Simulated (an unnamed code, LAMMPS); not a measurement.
**Glassy 72SiO2-17Al2O3-6BaO-6ZnO (mol %) (116 atoms): where an added charge goes**

Aim: add and remove one electron in glassy 72SiO2-17Al2O3-6BaO-6ZnO (mol %) (116 atoms), with atoms held and relaxed, and read trapping energy and localisation.

Program: the unnamed code. Level of theory: Kohn-Sham DFT, PBE, PAW (set soft_2), plane waves. Results are calculated unless marked as measured.

## Step 1: The starting structure

The cell holds 116 atoms: 26 Si, 12 Al, 2 Ba, 2 Zn and 74 O. Its edges and angles: a = 11.782 Å, b = 11.782 Å, c = 11.782 Å, α = 90.0°, β = 90.0°, γ = 90.0°. 116 atoms (26 Si, 12 Al, 2 Ba, 2 Zn, 74 O) placed at random at 2.68 g/cm³, melted at 4000 K for 10 ps at fixed volume with the Morse and Coulomb pair potential with partial charges (Pedone, Malavasi, Menziani, Cormack and Segre, J. Phys. Chem. B 110, 11780 (2006)). Quenched from 4000 K to 300 K at 50 K/ps and fixed volume, held 5 ps.

Limits known from the start: The quench rate of 50 K/ps far exceeds what a furnace or splat quench reaches, so expect more defects and frozen-in strain than in a real sample. The starting topology of bonds comes from the classical model, and needn't be the one that DFT or experiment would give. The Brillouin zone is sampled at Γ only, in a cell whose shortest periodic width is 12 Å. Spin–orbit coupling is left out, which matters for the levels of the heavy elements.

## Step 2: Single point at the start

The forces at the start show how far the geometry lies from a minimum of this functional.

input.yaml

```yaml
crystal:
  lattice:
    - [11.7816, 0.0, 0.0]
    - [0.0, 11.7816, 0.0]
    - [0.0, 0.0, 11.7816]
  atoms:
    - { symbol: Si, position: [0.34614, 0.03635, 0.72675] }
    - { symbol: Si, position: [0.4758, 0.78357, 0.99743] }
    - { symbol: Si, position: [0.0164, 0.87449, 0.00176] }
    - { symbol: Si, position: [0.88987, 0.04103, 0.83601] }
    - { symbol: Si, position: [0.75967, 0.86707, 0.66237] }
    - { symbol: Si, position: [0.25803, 0.85654, 0.90276] }
    - { symbol: Si, position: [0.97284, 0.93416, 0.25375] }
    - { symbol: Si, position: [0.96792, 0.30586, 0.09267] }
    - { symbol: Si, position: [0.55698, 0.01515, 0.10403] }
    - { symbol: Si, position: [0.74684, 0.07534, 0.52061] }
    - { symbol: Si, position: [0.9538, 0.68365, 0.63309] }
    - { symbol: Si, position: [0.14592, 0.60594, 0.22818] }
    - { symbol: Si, position: [0.08828, 0.84649, 0.4734] }
    - { symbol: Si, position: [0.81464, 0.71141, 0.97152] }
    - { symbol: Si, position: [0.16711, 0.31995, 0.59944] }
    - { symbol: Si, position: [0.73945, 0.46851, 0.95908] }
    - { symbol: Si, position: [0.7438, 0.61719, 0.29567] }
    - { symbol: Si, position: [0.82991, 0.47572, 0.51324] }
    - { symbol: Si, position: [0.17249, 0.65094, 0.75935] }
    - { symbol: Si, position: [0.10744, 0.16837, 0.24497] }
    - { symbol: Si, position: [0.66806, 0.44347, 0.71882] }
    - { symbol: Si, position: [0.34328, 0.05347, 0.25214] }
    - { symbol: Si, position: [0.28754, 0.80825, 0.29933] }
    - { symbol: Si, position: [0.43266, 0.58234, 0.50524] }
    - { symbol: Si, position: [0.41, 0.33008, 0.51821] }
    - { symbol: Si, position: [0.56275, 0.56197, 0.11688] }
    - { symbol: Al, position: [0.3617, 0.45424, 0.27503] }
    - { symbol: Al, position: [0.75399, 0.197, 0.01686] }
    - { symbol: Al, position: [0.5576, 0.99194, 0.37474] }
    - { symbol: Al, position: [0.17654, 0.57224, 0.49206] }
    - { symbol: Al, position: [0.54691, 0.74931, 0.36663] }
    - { symbol: Al, position: [0.72808, 0.85072, 0.19756] }
    - { symbol: Al, position: [0.92913, 0.55199, 0.12695] }
    - { symbol: Al, position: [0.08464, 0.07355, 0.63993] }
    - { symbol: Al, position: [0.61298, 0.69823, 0.77859] }
    - { symbol: Al, position: [0.96507, 0.23658, 0.46688] }
    - { symbol: Al, position: [0.49468, 0.82484, 0.60449] }
    - { symbol: Al, position: [0.56672, 0.19292, 0.67214] }
    - { symbol: Ba, position: [0.66702, 0.29198, 0.31078] }
    - { symbol: Ba, position: [0.39126, 0.44957, 0.83379] }
    - { symbol: Zn, position: [0.08277, 0.42565, 0.85861] }
    - { symbol: Zn, position: [0.03296, 0.42066, 0.35122] }
    - { symbol: O, position: [0.06217, 0.59362, 0.12236] }
    - { symbol: O, position: [0.85722, 0.13912, 0.49111] }
    - { symbol: O, position: [0.42281, 0.78146, 0.30891] }
    - { symbol: O, position: [0.84875, 0.76361, 0.64827] }
    - { symbol: O, position: [0.55772, 0.86843, 0.46218] }
    - { symbol: O, position: [0.29609, 0.28841, 0.56571] }
    - { symbol: O, position: [0.90739, 0.5603, 0.58853] }
    - { symbol: O, position: [0.04431, 0.05475, 0.26567] }
    - { symbol: O, position: [0.60921, 0.94185, 0.22508] }
    - { symbol: O, position: [0.97644, 0.37392, 0.97907] }
    - { symbol: O, position: [0.77588, 0.54667, 0.40853] }
    - { symbol: O, position: [0.00859, 0.86815, 0.35898] }
    - { symbol: O, position: [0.41694, 0.93911, 0.65875] }
    - { symbol: O, position: [0.94963, 0.98511, 0.94739] }
    - { symbol: O, position: [0.21442, 0.81422, 0.42067] }
    - { symbol: O, position: [0.75842, 0.44933, 0.82568] }
    - { symbol: O, position: [0.15993, 0.35568, 0.73033] }
    - { symbol: O, position: [0.64551, 0.10565, 0.07382] }
    - { symbol: O, position: [0.52175, 0.68725, 0.0866] }
    - { symbol: O, position: [0.13791, 0.42926, 0.51086] }
    - { symbol: O, position: [0.24408, 0.14572, 0.25738] }
    - { symbol: O, position: [0.21905, 0.7153, 0.23001] }
    - { symbol: O, position: [0.899, 0.37118, 0.46334] }
    - { symbol: O, position: [0.81221, 0.1359, 0.89268] }
    - { symbol: O, position: [0.83844, 0.93799, 0.2316] }
    - { symbol: O, position: [0.44873, 0.69106, 0.58361] }
    - { symbol: O, position: [0.07299, 0.96015, 0.54879] }
    - { symbol: O, position: [0.7357, 0.35037, 0.01833] }
    - { symbol: O, position: [0.04607, 0.73513, 0.54389] }
    - { symbol: O, position: [0.43408, 0.46111, 0.56929] }
    - { symbol: O, position: [0.61522, 0.56538, 0.73161] }
    - { symbol: O, position: [0.61097, 0.51675, 0.98848] }
    - { symbol: O, position: [0.66115, 0.08488, 0.4114] }
    - { symbol: O, position: [0.73625, 0.71168, 0.8659] }
    - { symbol: O, position: [0.19609, 0.55637, 0.85123] }
    - { symbol: O, position: [0.07995, 0.23731, 0.13316] }
    [... 32 atom lines left out ...]
    - { symbol: O, position: [0.67965, 0.12245, 0.62485] }
    - { symbol: O, position: [0.3435, 0.79938, 0.99375] }
    - { symbol: O, position: [0.14031, 0.8701, 0.9605] }
    - { symbol: O, position: [0.50829, 0.74514, 0.86853] }
    - { symbol: O, position: [0.62914, 0.81519, 0.68087] }
    - { symbol: O, position: [0.22608, 0.77014, 0.7926] }
kpoints:
  mp_grid: { grid: [1, 1, 1] }
hamiltonian:
  xc: pbe
scf:
  occupations: { method: fixed }
output:
  forces: true
```

Run with:

```bash
> dft run input.yaml --threads 4 --pin off --max-ram 8192MiB --backend cpu --events-out ev --progress --plain --runs-dir out
```

Numbers of over 12 decimals in the logs are rounded to 6 here.

The log of the run:

```text
[...]
Pseudopotentials: kind: paw
Pseudopotential: Si, paw, valence charge 4, recommended cutoff 420 eV (normal), Si.paw
Pseudopotential: Al, paw, valence charge 3, recommended cutoff 420 eV (normal), Al.paw
Pseudopotential: Ba, paw, valence charge 10, recommended cutoff 420 eV (normal), Ba.paw
Pseudopotential: Zn, paw, valence charge 12, recommended cutoff 420 eV (normal), Zn.paw
Pseudopotential: O, paw, valence charge 6, recommended cutoff 420 eV (normal), O.paw
[... 5 lines on functional and potentials left out ...]
Crystal: 116 atoms, lattice volume = 1635.358 Å³
Basis set: ecut = 420 eV, 31919 PW (Γ), exchange–correlation on 160×160×160 points (8 copies of the dense FFT grid, shifted against one another)
Bands: 430, of which v1, the nominal top of the filled ones, is band 314 counted from 1 (313 counted from 0)
Symmetry: 1 space group operations
Space group: P1 (ITA 1), of the structure as read, at distance tolerance 1.2e-4 Å
k-points: 1
[... 11 lines on functional and potentials left out ...]
Initial density: superposition of atomic densities (neutral atoms: chi_scale 0, normalization atom), corrected by the library's trained network
Initial wavefunctions: pseudopotential atomic-orbital guess
[...]
SCF iter   1: F=—  HF=-83631.256130 eV  |F-HF|=—  |Δ(HF+E_count)|=         —  Δρ=2.24e-3  dr2=1.63e-1  ethr=1.77e-3  ⟨swp⟩=6.0  Hψ=1527  notcnv=0  defer=111
preconditioner: auto → Resta (q_TF=auto, 2.326 Å⁻¹)  ε∞=3.1  [insulator: Δε(μ)=3.557 eV  Ē_g=15.656 eV  n_scr=364 (ndim 8)  ℏωp=22.9 eV  f_vac=0.167  ε∞_Penn≈3.1]
SCF iter   2: F=—  HF=-83631.242197 eV  |F-HF|=—  |Δ(HF+E_count)|=   1.39e-2  Δρ=1.18e-3  dr2=4.51e-2  ethr=2.59e-5  ⟨swp⟩=3.0  Hψ=674  notcnv=0  defer=114
SCF iter   3: F=—  HF=-83631.237958 eV  |F-HF|=—  |Δ(HF+E_count)|=   4.24e-3  Δρ=6.63e-4  dr2=1.18e-2  ethr=7.18e-6  ⟨swp⟩=4.0  Hψ=580  notcnv=0  defer=95
automatic band count: iteration 3 solves 411 bands in place of 430: the levels show a gap, and the empty bands left out lie too high to hold charge; the band table lists the bands solved (type scf.n_extra_bands for more)
SCF iter   4: F=—  HF=-83631.235449 eV  |F-HF|=—  |Δ(HF+E_count)|=   2.51e-3  Δρ=2.38e-4  dr2=1.05e-3  ethr=1.87e-6  ⟨swp⟩=3.0  Hψ=581  notcnv=0  defer=95
SCF iter   5: F=—  HF=-83631.235427 eV  |F-HF|=—  |Δ(HF+E_count)|=   2.23e-5  Δρ=1.47e-4  dr2=3.07e-4  ethr=1.67e-7  ⟨swp⟩=2.0  Hψ=579  notcnv=0  defer=95
[...]
SCF iter   9: F=—  HF=-83631.235718 eV  |F-HF|=—  |Δ(HF+E_count)|=   7.12e-8  Δρ=3.18e-6  dr2=1.72e-7  ethr=2.11e-10  ⟨swp⟩=2.0  Hψ=577  notcnv=0  defer=95
SCF iter  10: F=-83631.235718 eV  HF=-83631.235718 eV  |F-HF|=1.34e-8  |Δ(HF+E_count)|=   2.55e-9  Δρ=1.56e-6  dr2=4.10e-8  ethr=1.59e-11  ⟨swp⟩=4.0  Hψ=1293  notcnv=0
SCF 1 converged in 10 iterations: F = -83631.235718 eV  dr2 = 4.10e-8
[...]
SCF converged after 10 iterations
Free energy (F): -83631.235718 eV
Harris-Foulkes:  -83631.235718 eV  (|F-HF|=1.34e-8)
Internal energy: -83631.235718 eV  (E = F + TS)
E sigma→0 (E₀):  -83631.235718 eV
Fermi energy:    3.063316 eV
--- Per-component energies (eV) ---
[...]
Σ components = -83631.235718   (vs F -83631.235718, Δ=0.00e0)
--- Forces (eV/Å), atoms counted from 1 ---
  atom   1  Si     0.85053173    -1.25760648     0.86437533
  atom   2  Si     2.19073027     0.05034965    -1.70759098
  atom   3  Si    -4.06527966     1.13183680     0.66640132
  atom   4  Si    -1.53042209    -1.80556128    -0.04958055
[...]
atom 116  O      1.12080658     1.29721437     0.92674051
  max |Σ_I F_I| component: 1.09e-4 eV/Å
```

Run time: 5.9 s. Hardware: 4 threads of AMD EPYC 9R45, shared host; peak memory 2.2 GiB; 22 s of CPU time.

In the SCF lines HF is the Harris–Foulkes energy and dr2 the Hartree energy of the density residual, in eV; the loop may stop once dr2 is under the threshold and the program's other checks hold. Hψ counts applications of the Hamiltonian.

The r.m.s. force at the start is 1.4 eV/Å.

## Step 3: Relaxation

With the cell held, the atoms are moved downhill towards a nearby minimum.

input.yaml

```yaml
crystal:
  lattice:
    - [11.7816, 0.0, 0.0]
    - [0.0, 11.7816, 0.0]
    - [0.0, 0.0, 11.7816]
  atoms:
    [... the 116 atom lines of step 2 ...]
kpoints:
  mp_grid: { grid: [1, 1, 1] }
hamiltonian:
  xc: pbe
scf:
  occupations: { method: fixed }
output:
  forces: true
relax:
  f_tol: 0.05
  max_steps: 120
```

The log of the run:

```text
[...]
Crystal: 116 atoms, lattice volume = 1635.358 Å³
Basis set: ecut = 420 eV, 31919 PW (Γ), exchange–correlation on 160×160×160 points (8 copies of the dense FFT grid, shifted against one another)
Bands: 430, of which v1, the nominal top of the filled ones, is band 314 counted from 1 (313 counted from 0)
Symmetry: 1 space group operations
[...]
k-points: 1
[...]
SCF iter   1: F=—  HF=-83631.256123 eV  |F-HF|=—  |Δ(HF+E_count)|=         —  Δρ=2.24e-3  dr2=1.63e-1  ethr=1.77e-3  ⟨swp⟩=6.0  Hψ=1527  notcnv=0  defer=111
[...]
SCF iter   6: F=-83631.235708 eV  HF=-83631.235714 eV  |F-HF|=5.33e-6  |Δ(HF+E_count)|=   5.05e-5  Δρ=3.75e-5  dr2=2.25e-5  ethr=9.95e-9  ⟨swp⟩=2.0  Hψ=1306  notcnv=0
SCF 1 converged in 6 iterations: F = -83631.235708 eV  dr2 = 2.25e-5
[...]
relax step   1: F+E_penalty+E_count = -83631.23570839 eV  Δ(F+E_penalty+E_count) = +0.000e0 eV  max|allowed force component| = 4.493e0 eV/Å  Δτ_max = 0.0000 Å  (6 SCF iters, dr2 threshold 6.25e-5 eV, accepted)
[... from here on, the SCF cycles and remarks between the steps are left out ...]
relax step   2: F+E_penalty+E_count = -83636.00293734 eV  Δ(F+E_penalty+E_count) = -4.767e0 eV  max|allowed force component| = 3.037e0 eV/Å  Δτ_max = 0.1966 Å  (7 SCF iters, dr2 threshold 1.00e-4 eV, accepted)
relax step   3: F+E_penalty+E_count = -83640.52067257 eV  Δ(F+E_penalty+E_count) = -4.518e0 eV  max|allowed force component| = 8.672e-1 eV/Å  Δτ_max = 0.1949 Å  (8 SCF iters, dr2 threshold 1.00e-4 eV, accepted)
relax step   4: F+E_penalty+E_count = -83640.91955090 eV  Δ(F+E_penalty+E_count) = -3.989e-1 eV  max|allowed force component| = 6.349e-1 eV/Å  Δτ_max = 0.1949 Å  (6 SCF iters, dr2 threshold 6.13e-5 eV, accepted)
relax step   5: F+E_penalty+E_count = -83641.18016612 eV  Δ(F+E_penalty+E_count) = -2.606e-1 eV  max|allowed force component| = 3.081e-1 eV/Å  Δτ_max = 0.1957 Å  (7 SCF iters, dr2 threshold 3.29e-5 eV, accepted)
relax step   6: F+E_penalty+E_count = -83641.28972964 eV  Δ(F+E_penalty+E_count) = -1.096e-1 eV  max|allowed force component| = 2.351e-1 eV/Å  Δτ_max = 0.0791 Å  (6 SCF iters, dr2 threshold 2.24e-5 eV, accepted)
relax step   7: F+E_penalty+E_count = -83641.35330488 eV  Δ(F+E_penalty+E_count) = -6.358e-2 eV  max|allowed force component| = 2.197e-1 eV/Å  Δτ_max = 0.2000 Å  (7 SCF iters, dr2 threshold 1.30e-5 eV, accepted)
relax step   8: F+E_penalty+E_count = -83641.39528143 eV  Δ(F+E_penalty+E_count) = -4.198e-2 eV  max|allowed force component| = 1.547e-1 eV/Å  Δτ_max = 0.0918 Å  (6 SCF iters, dr2 threshold 2.81e-5 eV, accepted)
relax step   9: F+E_penalty+E_count = -83641.40938177 eV  Δ(F+E_penalty+E_count) = -1.410e-2 eV  max|allowed force component| = 1.487e-1 eV/Å  Δτ_max = 0.1442 Å  (7 SCF iters, dr2 threshold 1.19e-5 eV, accepted)
relax step  10: F+E_penalty+E_count = -83641.42074770 eV  Δ(F+E_penalty+E_count) = -1.137e-2 eV  max|allowed force component| = 9.830e-2 eV/Å  Δτ_max = 0.0411 Å  (5 SCF iters, dr2 threshold 1.10e-5 eV, accepted)
relax step  11: F+E_penalty+E_count = -83641.34660464 eV  Δ(F+E_penalty+E_count) = +7.414e-2 eV  max|allowed force component| = 3.004e-1 eV/Å  Δτ_max = 0.2000 Å  (8 SCF iters, dr2 threshold 4.22e-6 eV, rejected (line search))
relax step  12: F+E_penalty+E_count = -83641.43429825 eV  Δ(F+E_penalty+E_count) = -1.355e-2 eV  max|allowed force component| = 3.550e-2 eV/Å  Δτ_max = 0.0731 Å  (10 SCF iters, accepted)
SCF converged after 10 iterations
Free energy (F): -83641.434298 eV
[...]
Internal energy: -83641.434298 eV  (E = F + TS)
E sigma→0 (E₀):  -83641.434298 eV
Fermi energy:    2.970853 eV
[...]
--- Forces (eV/Å), atoms counted from 1 ---
  atom   1  Si     0.00571541     0.00741317     0.01007013
  atom   2  Si    -0.00402617     0.01239658     0.00032967
  atom   3  Si     0.00639321     0.00260571     0.00780519
  atom   4  Si    -0.00429722    -0.00079661     0.01369048
  atom   5  Si     0.00133206     0.01308829    -0.00880892
  atom   6  Si    -0.00261553     0.00639692     0.00896364
  atom   7  Si     0.02049826    -0.00038130    -0.00483043
  atom   8  Si     0.01755339    -0.00005835    -0.01288892
  atom   9  Si    -0.01362996     0.02674407     0.00143122
  atom  10  Si     0.01822156    -0.00361783     0.00189794
  atom  11  Si    -0.00832865     0.00867479     0.01904059
  atom  12  Si     0.03141496    -0.02032129     0.00938926
  atom  13  Si     0.01859745     0.01080872    -0.01893055
  atom  14  Si    -0.00592063    -0.00460684     0.00223593
[...]
atom 115  O     -0.00140958    -0.00612372    -0.00199117
  atom 116  O      0.00296005    -0.00148515    -0.01254664
  max |Σ_I F_I| component: 1.04e-4 eV/Å
--- Relaxed structure (12 steps of the walk, 11 accepted, 0 SCFs on fresh bases) ---
  F+E_penalty+E_count = -83641.43429825 eV   max|allowed force component| = 3.550e-2 eV/Å
  atoms:
    - { symbol: Si, position: [0.357318, 0.034342, 0.728966] }
    - { symbol: Si, position: [0.476223, 0.783895, 0.996095] }
    - { symbol: Si, position: [0.010545, 0.868553, -0.0042975] }
    - { symbol: Si, position: [0.879656, 0.035693, 0.836335] }
[...]
- { symbol: O, position: [0.243528, 0.759744, 0.789396] }
```

Elapsed: 55 s, on 4 threads; peak memory 2.1 GiB.

The relaxation converged after 12 steps, 10.2 eV below its start, with a largest force component of 0.036 eV/Å.

(Part 1 of 4 ends here.)

[Logs are printed without paths, hosts, clocks, repeated set-up lines and the standing remarks that a program may print on its own settings, such as how far it seeks lower states.]

[Hosts, paths, dates, database ids (printed as entryN), source tags and the programs' standing remarks are cut or masked in the printed files.]
